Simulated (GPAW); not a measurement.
# Energy-loss spectra of HfS2 at finite momentum

Wanted: the plasmon energy of HfS2 and how it moves with q.

Program: GPAW 26.7.0. Level of theory: DFT, PBE, plane-wave PAW (GPAW data sets), scalar-relativistic, RPA, finite momentum transfer. Results are calculated unless marked as measured.

**1. Starting point**

The structure is trigonal, space group P-3m1 (No. 164). The conventional cell has a = 3.640 Å, b = 3.640 Å, c = 6.056 Å, α = 90.00°, β = 90.00°, γ = 120.00°. Nearest to Hf lie 6 S at 2.54 Å. Nearest to S lie 3 Hf at 2.54 Å. Farther neighbours and most contacts between anions are not listed.

As a file:

```cif
data_structure
_symmetry_space_group_name_H-M 'P-3m1'
_symmetry_Int_Tables_number 164
_cell_length_a 3.6397
_cell_length_b 3.6397
_cell_length_c 6.0556
_cell_angle_alpha 90.000
_cell_angle_beta 90.000
_cell_angle_gamma 120.000
_cell_volume 69.47
loop_
_atom_site_label
_atom_site_type_symbol
_atom_site_symmetry_multiplicity
_atom_site_Wyckoff_symbol
_atom_site_fract_x
_atom_site_fract_y
_atom_site_fract_z
_atom_site_occupancy
Hf1 Hf 1 a 0.00000 0.00000 0.00000 1
S1 S 2 d 0.33333 0.66667 0.23605 1
```

**2. Bands for the response**

The response needs many more empty bands than the density does.

This step: DFT, PBE, plane-wave PAW (GPAW data sets), scalar-relativistic, bands at fixed density (GPAW 26.7.0).

nscf.py

```python
from ase.dft.bandgap import bandgap
from gpaw import GPAW, FermiDirac

calc = GPAW('gs.gpw').fixed_density(kpts={'size': (12, 12, 5), 'gamma': True}, nbands=69, convergence={'bands': 63},
                                    occupations=FermiDirac(0.001), txt='nscf.txt')
print('gap (eV)', bandgap(calc, output=None)[0])
print('direct gap (eV)', bandgap(calc, direct=True, output=None)[0])
print('top band over the Fermi level (eV)', min(calc.get_eigenvalues(kpt=k)[62] for k in range(len(calc.get_ibz_k_points()))) - calc.get_fermi_level())
calc.write('full.gpw', mode='all')
```

On the command line:

```bash
$ OMP_NUM_THREADS=1 python nscf.py
```

Numbers of over 12 decimals in the logs are rounded to 6 here.

The log of the run:

```text
Diagonalizing LCAO Hamiltonian
Converting LCAO to pw mode
convergence criteria:
- Maximum integral of absolute [eigenst]ate change: 4e-08 eV^2 / valence electron
maximum number of iterations: 150

SCF iterations
|iter     |      energy | eigst |  dens |
|iter:   1||             | +3.80 |       |
|iter:   2||             | +2.57 |       |
|iter:   3||             | +1.38 |       |
[...]
|iter:  18||             | -6.95 |       |
|iter:  19||             | -7.23 |       |
|iter:  20||             | -7.54c|       |
SCF steps: 20
  __  _  _
 | _ |_)|_||  |
 |__||  | ||/\| - 26.7.0

Versions:
  Python: 3.12.14
  ASE:    3.29.0
  Numpy:  2.5.5
  Scipy:  1.18.1
  Libxc:  7.0.0

Input parameters:
  mode=PW(ecut=500.0),
  convergence={'bands': 63},
  gpts=array([20, 20, 32]),
  kpts=MonkhorstPack(size=(12, 12, 5), gamma=True),
  maxiter=150,
  nbands=69,
  occupations=Occupations(name='fermi-dirac', width=0.001, fixmagmom=False),
  parallel={},
  xc=XC(name='PBE')

--- standard output ---
gap (eV) 1.219584
direct gap (eV) 1.924790
top band over the Fermi level (eV) 38.484977
```

The job ended after 4.4 min (1 thread of Arm Neoverse V1, shared host; peak memory 0.33 GiB).

This step gave:

```
gap on the k-mesh      : 1.220 eV
direct gap on the mesh : 1.925 eV
```

**3. Loss at finite momentum**

At finite momentum transfer the loss function −Im 1/ε shows plasmons and single-particle transitions.

This step: DFT, PBE, plane-wave PAW (GPAW data sets), scalar-relativistic, RPA, finite momentum transfer (GPAW 26.7.0).

eels.py

```python
import numpy as np
from gpaw.response.df import DielectricFunction

df = DielectricFunction('full.gpw', frequencies={'type': 'nonlinear', 'domega0': 0.03, 'omega2': 8},
                        ecut=50,
                        eta=0.15,
                        nbands=63,
                        txt='df.txt')
for i, q_c in enumerate([[0.0833333333, 0.0000000000, 0.0000000000], [0.1666666667, 0.0000000000, 0.0000000000], [0.2500000000, 0.0000000000, 0.0000000000], [0.3333333333, 0.0000000000, 0.0000000000], [0.4166666667, 0.0000000000, 0.0000000000]]):
    df.get_eels_spectrum(xc='RPA', q_c=np.array(q_c), filename=f'eels_{i}.csv')
```

On the command line:

```bash
$ OMP_NUM_THREADS=1 python eels.py
```

The log of the run:

```text
Using integrator: PointIntegrator
NonLinearFrequencyDescriptor(from 0.000 to 105.287 eV, 545 points)
Nonperiodic BCs:  [False False False]
Using integrator: PointIntegrator
NonLinearFrequencyDescriptor(from 0.000 to 105.287 eV, 545 points)
Nonperiodic BCs:  [False False False]

Calculating chi0 body with:
    Ground state adapter containing:
    Number of spins: 1
    Number of kpoints: 720
    Number of irreducible kpoints: 81
    Number of completely occupied states: 12
    Number of partially occupied states: 12

    Linear response parametrization:
    q_c: [0.0833333333, 0.0, 0.0]
    Number of frequency points: 545
    Planewave cutoff: 50.0
    Number of bands: 63
    Number of planewaves: 53
    Broadening (eta): 0.15

Integrating chi0 body.

Symmetries of q_c:
    Direct symmetries (Uq -> q): 2
    Indirect symmetries (TUq -> q): 0
In total 2 allowed symmetries.

390 groups of equivalent kpoints. 45.833333% reduction.

Integral kind: spectral function
```

The job ended after 3.5 min (1 thread; peak memory 0.32 GiB).

Numbers from this step:

- centre of weight of the strongest loss peak in the window: 20.41 eV

The momentum lies along (0.87, 0.50, 0.00). Loss function −Im 1/ε(q,E) against energy loss; read off at these points:

```
energy loss (eV)  q = 0.17 Å⁻¹  q = 0.33 Å⁻¹  q = 0.50 Å⁻¹  q = 0.66 Å⁻¹  q = 0.83 Å⁻¹
             0.0             0             0             0             0             0
             2.0        0.0117        0.0125        0.0131        0.0136        0.0136
             4.0         0.157         0.155        0.0933        0.0635        0.0590
             6.0        0.0989         0.100         0.108         0.124         0.136
             8.0         0.200         0.177         0.156         0.155         0.162
            10.0         0.283         0.300         0.305         0.290         0.262
            12.0         0.680         0.610         0.514         0.436         0.365
            14.0         0.741         0.715         0.677         0.634         0.568
            16.0         0.961         0.913         0.895         0.835         0.694
            18.0          1.50          1.35          1.13         0.929         0.744
            20.0          2.05          1.91          1.73          1.57          1.32
            20.4          2.06          1.99          1.80          1.56          1.28
            20.6          2.06          2.00          1.79          1.56          1.27
            22.0          1.89          1.80          1.72          1.59          1.39
            22.4          1.83          1.81          1.77          1.63          1.45
            24.0         0.933          1.07          1.23          1.31          1.34
            26.0         0.510         0.573         0.688         0.830         0.995
            28.0         0.292         0.306         0.347         0.416         0.507
            30.0         0.143         0.164         0.185         0.226         0.291
            32.0         0.121         0.129         0.139         0.161         0.187
            34.0         0.147         0.142         0.140         0.137         0.150
            35.5         0.416         0.376         0.339         0.287         0.267
            36.0         0.260         0.251         0.226         0.205         0.198
```

**4. Outcome**

- centre of weight of the strongest loss peak in the window (loss at finite momentum, q = 0.17 per Å): 20.4 eV

What this shows: At q = 0.17 Å⁻¹ the loss function has distinct maxima near 20.5 eV and 35.5 eV. Loss at finite momentum: the centre of weight of the main loss peak, taken over the points above half height, moves from 20.4 eV at q = 0.17 Å⁻¹ to 22.6 eV at 0.83 Å⁻¹. Heights and fine structure depend on the k-mesh and the broadening typed. Spin-orbit coupling is left out although heavy atoms are present. The window ends at 36 eV, and stronger loss can lie above it. Excitons are missing, and the PBE gap sets the onset of loss too low as a rule.

[Machine, clock and banner lines and Python warnings are left out of the logs.]

[Logs are printed without paths, hosts, clocks, repeated set-up lines and the standing remarks that a program may print on its own settings, such as how far it seeks lower states.]

[Hosts, paths, dates, database ids (printed as entryN), source tags and the programs' standing remarks are cut or masked in the printed files.]
